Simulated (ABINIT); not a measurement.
**How NaH absorbs and reflects light**

Wanted: where NaH starts to absorb, how strongly, and its refractive index.

Method: DFT, PBE, plane waves with norm-conserving potentials (PseudoDojo 0.4.1), scalar-relativistic, independent-particle linear optical response without local fields, in ABINIT 10.8.3.

## Step 1: Set-up

Symmetry: Fm-3m, No. 225, cubic system. Conventional cell: a = 4.880 Å, b = 4.880 Å, c = 4.880 Å, α = 90.00°, β = 90.00°, γ = 90.00°. Nearest to Na lie 6 H at 2.44 Å. Nearest to H lie 6 Na at 2.44 Å. Farther neighbours are not listed.

As a file:

```cif
data_structure
_symmetry_space_group_name_H-M 'Fm-3m'
_symmetry_Int_Tables_number 225
_cell_length_a 4.8800
_cell_length_b 4.8800
_cell_length_c 4.8800
_cell_angle_alpha 90.000
_cell_angle_beta 90.000
_cell_angle_gamma 90.000
_cell_volume 116.21
loop_
_atom_site_label
_atom_site_type_symbol
_atom_site_symmetry_multiplicity
_atom_site_Wyckoff_symbol
_atom_site_fract_x
_atom_site_fract_y
_atom_site_fract_z
_atom_site_occupancy
Na1 Na 4 a 0.00000 0.00000 0.00000 1
H1 H 4 b 0.50000 0.00000 0.00000 1
```

## Step 2: Ground state, bands and velocity matrix elements

First the ground state: is it a metal or has it a gap?

This step: DFT, PBE, plane waves with norm-conserving potentials (PseudoDojo 0.4.1), scalar-relativistic, ground state, bands at fixed density and velocity matrix elements (ABINIT 10.8.3).

File run.abi:

```
# ground state, bands on a dense mesh, and the derivatives d/dk of the wave functions
ndtset 3

ngkpt1 8 8 8
shiftk1 0.0 0.0 0.0
tolvrs1 1.0d-12
nband1 9
prtden1 1

iscf2 -2
getden2 1
ngkpt2 12 12 12
shiftk2 0.0 0.0 0.0
kptopt2 1
nband2 20
nbdbuf2 4
tolwfr2 1.0d-14

optdriver3 8
wfk_task3 "wfk_ddk"
prtevk3 1
getwfk3 2
getden3 1
iscf3 -2
ngkpt3 12 12 12
shiftk3 0.0 0.0 0.0
kptopt3 1
nband3 20

nshiftk 1
occopt 3
tsmear 0.001837
ecut 45.0
nstep 80
iomode 3
chksymbreak 0
chkprim 0
chksymtnons 0
acell 3*1.0 Angstrom
rprim
  0.000000000000 2.440000000000 2.440000000000
  2.440000000000 0.000000000000 2.440000000000
  2.440000000000 2.440000000000 0.000000000000
natom 2
ntypat 2
znucl 11 1
typat 1 2
xred
  0.000000000000 0.000000000000 0.000000000000
  0.500000000000 0.500000000000 0.500000000000
pseudos "Na.upf, H.upf"
```

Command:

```console
> mpirun -n 4 abinit run.abi
```

Numbers of over 12 decimals in the logs are rounded to 6 here.

Output:

```text
DATASET    1 : space group Fm -3 m (#225); Bravais cF (face-center cubic)
 DATASET    2 : space group Fm -3 m (#225); Bravais cF (face-center cubic)
 DATASET    3 : space group Fm -3 m (#225); Bravais cF (face-center cubic)
            ngfft          40      40      40
                         0.04688    0.04688    0.04688    0.04688    0.04688    0.02344
                         0.01172    0.04688    0.04688    0.04688    0.02344    0.01172
                         0.04688    0.02344    0.00586    0.04688    0.09375    0.04688
                         0.04688    0.09375    0.04688    0.02344    0.01172
                         0.00231    0.00347    0.01389    0.01389    0.01389    0.01389
                         0.01389    0.01389    0.01389    0.01389    0.01389    0.00694
                         0.00347    0.01389    0.01389    0.01389    0.01389    0.01389
                         0.01389    0.01389    0.00694    0.00347    0.01389    0.01389
                         0.01389    0.01389    0.01389    0.00694    0.00347    0.01389
                         0.01389    0.01389    0.00694    0.00347    0.01389    0.00694
                         0.00174    0.01389    0.02778    0.02778    0.02778    0.01389
                         0.00231    0.00347    0.01389    0.01389    0.01389    0.01389
                         0.01389    0.01389    0.01389    0.01389    0.01389    0.00694
                         0.00347    0.01389    0.01389    0.01389    0.01389    0.01389
                         0.01389    0.01389    0.00694    0.00347    0.01389    0.01389
                         0.01389    0.01389    0.01389    0.00694    0.00347    0.01389
                         0.01389    0.01389    0.00694    0.00347    0.01389    0.00694
[...]
== DATASET  1 ==================================================================
 Real(R)+Recip(G) space primitive vectors, cartesian coordinates (Bohr,Bohr^-1):
 R(1)=  0.0000000  4.6109317  4.6109317  G(1)= -0.1084380  0.1084380  0.1084380
 R(2)=  4.6109317  0.0000000  4.6109317  G(2)=  0.1084380 -0.1084380  0.1084380
 R(3)=  4.6109317  4.6109317  0.0000000  G(3)=  0.1084380  0.1084380 -0.1084380
 Unit cell volume ucvol=  1.9606320E+02 bohr^3
 Angles (23,13,12)=  6.00000000E+01  6.00000000E+01  6.00000000E+01 degrees
 getcut: wavevector=  0.0000  0.0000  0.0000  ngfft=  40  40  40
     iter   Etot(hartree)      deltaE(h)  residm     vres2
 ETOT  1  -46.287542956885    -4.629E+01 7.529E-02 9.883E+01
 ETOT  2  -46.311397458775    -2.385E-02 1.855E-03 2.478E+00
 ETOT  3  -46.311541403683    -1.439E-04 7.721E-05 5.071E-02
 ETOT  4  -46.311543926039    -2.522E-06 9.027E-05 1.606E-02
 ETOT  5  -46.311546802934    -2.877E-06 1.479E-05 1.779E-04
 ETOT  6  -46.311546807369    -4.435E-09 9.991E-06 3.062E-06
 ETOT  7  -46.311546807591    -2.218E-10 2.563E-06 9.293E-09
 ETOT  8  -46.311546807588     3.169E-12 1.781E-06 4.269E-11
 ETOT  9  -46.311546807599    -1.098E-11 4.420E-07 8.595E-13
 At SCF step    9       vres2   =  8.59E-13 < tolvrs=  1.00E-12 =>converged.
 Cartesian components of stress tensor (hartree/bohr^3)
  sigma(1 1)=  2.08396010E-05  sigma(3 2)=  0.00000000E+00
  sigma(2 2)=  2.08396010E-05  sigma(3 1)=  0.00000000E+00
  sigma(3 3)=  2.08396010E-05  sigma(2 1)=  0.00000000E+00
 Mean square residual over all n,k,spin=   17.085E-10; max=  44.196E-08
 Fermi (or HOMO) energy (hartree) =   0.05944   Average Vxc (hartree)=  -0.27997
 Eigenvalues (hartree) for nkpt=  29  k points:
 kpt#   1, nband=  9, wtk=  0.00195, kpt=  0.0000  0.0000  0.0000 (reduced coord)
  -1.87552   -0.84277   -0.84277   -0.84277   -0.15721    0.34599    0.54013    0.54013
   2.00000    2.00000    2.00000    2.00000    2.00000    0.00000    0.00000    0.00000
kinetic             :  2.83976095850869E+01
hartree             :  1.85610365666580E+01
xc                  : -7.23814207157974E+00
Ewald energy        : -2.14476110085295E+01
psp_core            :  4.95896899294678E-01
local_psp           : -5.01608891704030E+01
non_local_psp       : -1.49194476081258E+01
internal            : -4.63115468075985E+01
'-kT*entropy'       : -5.67449708207639E-16
total_energy        : -4.63115468075985E+01
total_energy_eV     : -1.26020138783039E+03
 Cartesian components of stress tensor (hartree/bohr^3)
  sigma(1 1)=  2.08396010E-05  sigma(3 2)=  0.00000000E+00
  sigma(2 2)=  2.08396010E-05  sigma(3 1)=  0.00000000E+00
  sigma(3 3)=  2.08396010E-05  sigma(2 1)=  0.00000000E+00
-Cartesian components of stress tensor (GPa)         [Pressure= -6.1312E-01 GPa]
== DATASET  2 ==================================================================
 Real(R)+Recip(G) space primitive vectors, cartesian coordinates (Bohr,Bohr^-1):
 R(1)=  0.0000000  4.6109317  4.6109317  G(1)= -0.1084380  0.1084380  0.1084380
 R(2)=  4.6109317  0.0000000  4.6109317  G(2)=  0.1084380 -0.1084380  0.1084380
 R(3)=  4.6109317  4.6109317  0.0000000  G(3)=  0.1084380  0.1084380 -0.1084380
 Unit cell volume ucvol=  1.9606320E+02 bohr^3
 Angles (23,13,12)=  6.00000000E+01  6.00000000E+01  6.00000000E+01 degrees
 getcut: wavevector=  0.0000  0.0000  0.0000  ngfft=  40  40  40
 Mean square residual over all n,k,spin=   34.783E-16; max=  99.589E-16
 Eigenvalues (hartree) for nkpt=  72  k points:
 kpt#   1, nband= 20, wtk=  0.00058, kpt=  0.0000  0.0000  0.0000 (reduced coord)
  -1.87552   -0.84277   -0.84277   -0.84277   -0.15721    0.34599    0.54013    0.54013
   0.54013    0.56680    0.56680    0.56680    0.60329    0.72817    0.72817    0.83474
   0.83474    0.83474    1.13631    1.56300
== DATASET  3 ==================================================================
            ngfft          40      40      40
[...]
0.04688    0.09375    0.04688    0.02344    0.01172
[...]
0.00174    0.01389    0.02778    0.02778    0.02778    0.01389
                         0.00231    0.00347    0.01389    0.01389    0.01389    0.01389
                         0.01389    0.01389    0.01389    0.01389    0.01389    0.00694
                         0.00347    0.01389    0.01389    0.01389    0.01389    0.01389
                         0.01389    0.01389    0.00694    0.00347    0.01389    0.01389
                         0.01389    0.01389    0.01389    0.00694    0.00347    0.01389
                         0.01389    0.01389    0.00694    0.00347    0.01389    0.00694
                         0.00174    0.01389    0.02778    0.02778    0.02778    0.01389
[shortened to cell, iterations, levels, energies and stress; the echo of variables, forces, comments, warnings and credits are left out]
```

The job ended after 19 s (4 MPI ranks of Arm Neoverse V2, shared host; peak memory 0.1 GiB; 77 s of CPU time).

This step gave:

| Item | Value |
| --- | --- |
| total energy | -46.31 Ha |
| gap on the k-mesh | 3.717 eV |
| direct gap on the mesh | 4.562 eV |

There is a gap, 3.72 eV on this mesh (points off the mesh can give less), so no carriers' term is needed.

## Step 3: Optical response

The spectrum is a sum over vertical transitions between filled and empty bands at the fixed density, so many empty bands are needed.

This step: DFT, PBE, plane waves with norm-conserving potentials (PseudoDojo 0.4.1), scalar-relativistic, independent-particle linear optical response without local fields (ABINIT 10.8.3).

File optic.abi:

```
&FILES
 ddkfile_1 = 'runo_DS3_1_EVK.nc',
 ddkfile_2 = 'runo_DS3_2_EVK.nc',
 ddkfile_3 = 'runo_DS3_3_EVK.nc',
 wfkfile = 'runo_DS2_WFK.nc'
/
&PARAMETERS
 broadening = 0.001470,
 domega = 0.0014700,
 maxomega = 0.58799,
 scissor = 0.0,
 tolerance = 0.002,
 nband_sum = 16
/
&COMPUTATIONS
 num_lin_comp = 1,
 lin_comp = 11,
 num_nonlin_comp = 0,
 num_linel_comp = 0,
 num_nonlin2_comp = 0
/
```

Command:

```console
> optic optic.abi
```

Output:

```text

 OPTIC has originally been developed by
 S. Sharma, J. K. Dewhurst and C. Ambrosch-Draxl, Phys. Rev. B 67, 165332 (2003), and
 S. Sharma and C. Ambrosch-Draxl, Physica Scripta T 109 (2004).

 rprimd(bohr)      =   0.00000   4.61093   4.61093
                       4.61093   0.00000   4.61093
                       4.61093   4.61093   0.00000
 natom             =       2
 nkpt,mband        =      72      20
 ecut              =  45.00000 Ha
 newocc: new Fermi energy is       0.064158 , with nelect=     10.000000, Number of bisection calls: 4
 Fermi level: 1.7458  (eV)

 fermie            =   0.06416 Ha   1.74582 eV
 Scissor shift     =   0.00000 Ha
 Tolerance on closeness to singularities     =   0.00200 Ha
 Smearing factor      =   0.00147 Ha
 Will use the antiresonant approximation (meaning that the antiresonant terms are neglected)
 Will not perform the bands decomposition
 linear coeffs to be calculated :
 11
 non-linear coeffs to be calculated :

 electronic part of electro-optic coeffs to be calculated :

 non-linear coeffs (V2) to be calculated :

 linear optic matrix elements will be printed :0
 optic : Call pmat2cart
 No scissor shift to be applied. Returning to main optic routine.
 optic : Call linopt
  linopt            1           1
 calculated the component:           1           1   of dielectric function
  with broadening:         (0.000000,1.46999999999999995E-003)
 and scissors shift:   0.000000
 energy window:   80.244033      eV   2.948914      Ha
 optic : Call nlinopt
 optic : Call linelop
 optic : Call nonlinopt

================================================================================

 Calculation completed.
-
program: optic
version: 10.8.3
start_datetime:
end_datetime:
overall_cpu_time:           0.1
overall_wall_time:           0.1
mpi_procs: 1
omp_threads: 1
...
```

The job ended after 0.59 s (1 thread; peak memory 0.05 GiB).

Read-outs, printed or worked out from the files:

| Item | Value |
| --- | --- |
| electronic dielectric constant ε∞, mean over x, y and z (by symmetry where fewer were run) | 3.127 |
| centre of weight of the strongest loss peak in the window | 11.28 eV |

The Im ε, E ∥ x has structure finer than the step of the table below, so its rows give means over 0.5 eV, whole bins alone (the curve runs from 0.0400 to 15.9 eV). Peaks (eV: height): 4.72: 8.31, 5.04: 13.0, 5.32: 11.7, 5.56: 14.1, 5.72: 7.19, 6.04: 8.22, 6.64: 6.69.

Sum at mesh points, not converged in k; values under the direct gap are tails of Lorentzian lines. Table of Im ε, E ∥ x by photon energy; means over each step:

| photon energy (eV) | Im ε, E ∥ x |
| --- | --- |
| 0.5 | 0.00260 |
| 1.0 | 0.00548 |
| 1.5 | 0.00901 |
| 2.0 | 0.0138 |
| 2.5 | 0.0209 |
| 3.0 | 0.0330 |
| 3.5 | 0.0575 |
| 4.0 | 0.128 |
| 4.5 | 1.77 |
| 5.0 | 8.40 |
| 5.5 | 10.3 |
| 6.0 | 4.50 |
| 6.5 | 3.42 |
| 7.0 | 1.39 |
| 7.5 | 2.04 |
| 8.0 | 0.970 |
| 8.5 | 0.769 |
| 9.0 | 0.908 |
| 9.5 | 0.678 |
| 10.0 | 0.459 |
| 10.5 | 0.644 |
| 11.0 | 0.403 |
| 11.5 | 0.416 |
| 12.0 | 0.388 |
| 12.5 | 0.200 |
| 13.0 | 0.362 |
| 13.5 | 0.136 |
| 14.0 | 0.296 |
| 14.5 | 0.134 |
| 15.0 | 0.184 |
| 15.5 | 0.132 |

The reflectivity at normal incidence, E ∥ x has structure finer than the step of the table below, so its rows give means over 0.5 eV, whole bins alone (the curve runs from 0.0400 to 15.9 eV). Peaks (eV: height): 5.64: 62.1, 5.80: 57.1, 6.16: 62.7, 6.76: 73.1, 7.32: 42.0, 7.72: 75.4, 8.36: 56.9.

Sum at mesh points, not converged in k. Table of reflectivity at normal incidence, E ∥ x by photon energy; means over each step:

| photon energy (eV) | reflectivity at normal incidence, E ∥ x (%) |
| --- | --- |
| 0.5 | 7.77 |
| 1.0 | 7.98 |
| 1.5 | 8.34 |
| 2.0 | 8.90 |
| 2.5 | 9.74 |
| 3.0 | 11.0 |
| 3.5 | 12.9 |
| 4.0 | 16.4 |
| 4.5 | 25.3 |
| 5.0 | 34.4 |
| 5.5 | 46.4 |
| 6.0 | 47.4 |
| 6.5 | 39.4 |
| 7.0 | 40.7 |
| 7.5 | 42.9 |
| 8.0 | 36.1 |
| 8.5 | 30.3 |
| 9.0 | 25.1 |
| 9.5 | 22.0 |
| 10.0 | 16.4 |
| 10.5 | 19.2 |
| 11.0 | 16.3 |
| 11.5 | 9.90 |
| 12.0 | 13.7 |
| 12.5 | 4.05 |
| 13.0 | 6.51 |
| 13.5 | 3.99 |
| 14.0 | 5.10 |
| 14.5 | 2.50 |
| 15.0 | 2.52 |
| 15.5 | 2.16 |

The loss function −Im 1/ε at q → 0, E ∥ x has structure finer than the step of the table below, so its rows give means over 0.5 eV, whole bins alone (the curve runs from 0.0400 to 15.9 eV). Peaks (eV: height): 10.00: 4.22, 10.52: 2.96, 10.68: 2.63, 11.04: 5.24, 11.52: 3.72, 12.12: 4.72, 14.08: 2.22.

Sum at mesh points, not converged in k; values under the direct gap are tails of Lorentzian lines. The loss function −Im 1/ε at q → 0, E ∥ x by energy loss; means over each step:

| energy loss (eV) | loss function −Im 1/ε at q → 0, E ∥ x |
| --- | --- |
| 0.5 | 2.6e-4 |
| 1.0 | 5.4e-4 |
| 1.5 | 8.3e-4 |
| 2.0 | 0.00117 |
| 2.5 | 0.00157 |
| 3.0 | 0.00209 |
| 3.5 | 0.00280 |
| 4.0 | 0.00402 |
| 4.5 | 0.0154 |
| 5.0 | 0.0627 |
| 5.5 | 0.0873 |
| 6.0 | 0.167 |
| 6.5 | 0.249 |
| 7.0 | 0.447 |
| 7.5 | 0.311 |
| 8.0 | 0.781 |
| 8.5 | 1.08 |
| 9.0 | 1.06 |
| 9.5 | 1.45 |
| 10.0 | 1.82 |
| 10.5 | 1.65 |
| 11.0 | 1.96 |
| 11.5 | 1.51 |
| 12.0 | 2.06 |
| 12.5 | 0.716 |
| 13.0 | 1.32 |
| 13.5 | 0.597 |
| 14.0 | 0.888 |
| 14.5 | 0.408 |
| 15.0 | 0.529 |
| 15.5 | 0.389 |

From ε follow the optical constants at some laser and lamp lines:

| wavelength (nm) | n | k | R (%) | 1/α |
| --- | --- | --- | --- | --- |
| 1550 | 1.78 | 0.001 | 7.9 | 103 µm |
| 532 | 1.88 | 0.005 | 9.4 | 8.9 µm |
| 450 | 1.94 | 0.007 | 10.3 | 5.4 µm |
| 365 | 2.09 | 0.012 | 12.4 | 2.4 µm |
| 308 | 2.36 | 0.027 | 16.5 | 919 nm |
| 248 | 3.71 | 1.627 | 40.3 | 12 nm |
| 193 | 0.95 | 1.365 | 32.9 | 11 nm |

Below the direct gap, k and the depth come from the tails of the Lorentzian lines, not from transitions.

Rows near the edge hang on the gap, which this functional as a rule makes too small, and phonon-assisted absorption is left out.

## Step 4: Outcome

- electronic dielectric constant ε∞, mean over x, y and z (by symmetry where fewer were run) (independent particles): 3.13
- centre of weight of the strongest loss peak in the window, first axis: 11.3 eV

**Reading.** At this level (PBE, independent particles) NaH has ε∞ = 3.13 and n = 1.78 at 1550 nm. On the mesh the gap is 3.72 eV and the least direct gap 4.56 eV, so on this mesh the band edges lie at different points. Excitons and phonon-assisted transitions are missing, and so are local fields; PBE gaps are as a rule too small, which pulls the onset down and ε∞ up. The sum runs over mesh points 0.19 Å⁻¹ apart with no interpolation, so peaks are partly noise of the mesh and static values carry its error.

[Logs are printed without paths, hosts, clocks, repeated set-up lines and the standing remarks that a program may print on its own settings, such as how far it seeks lower states.]

[Hosts, paths, dates, database ids (printed as entryN), source tags and the programs' standing remarks are cut or masked in the printed files.]
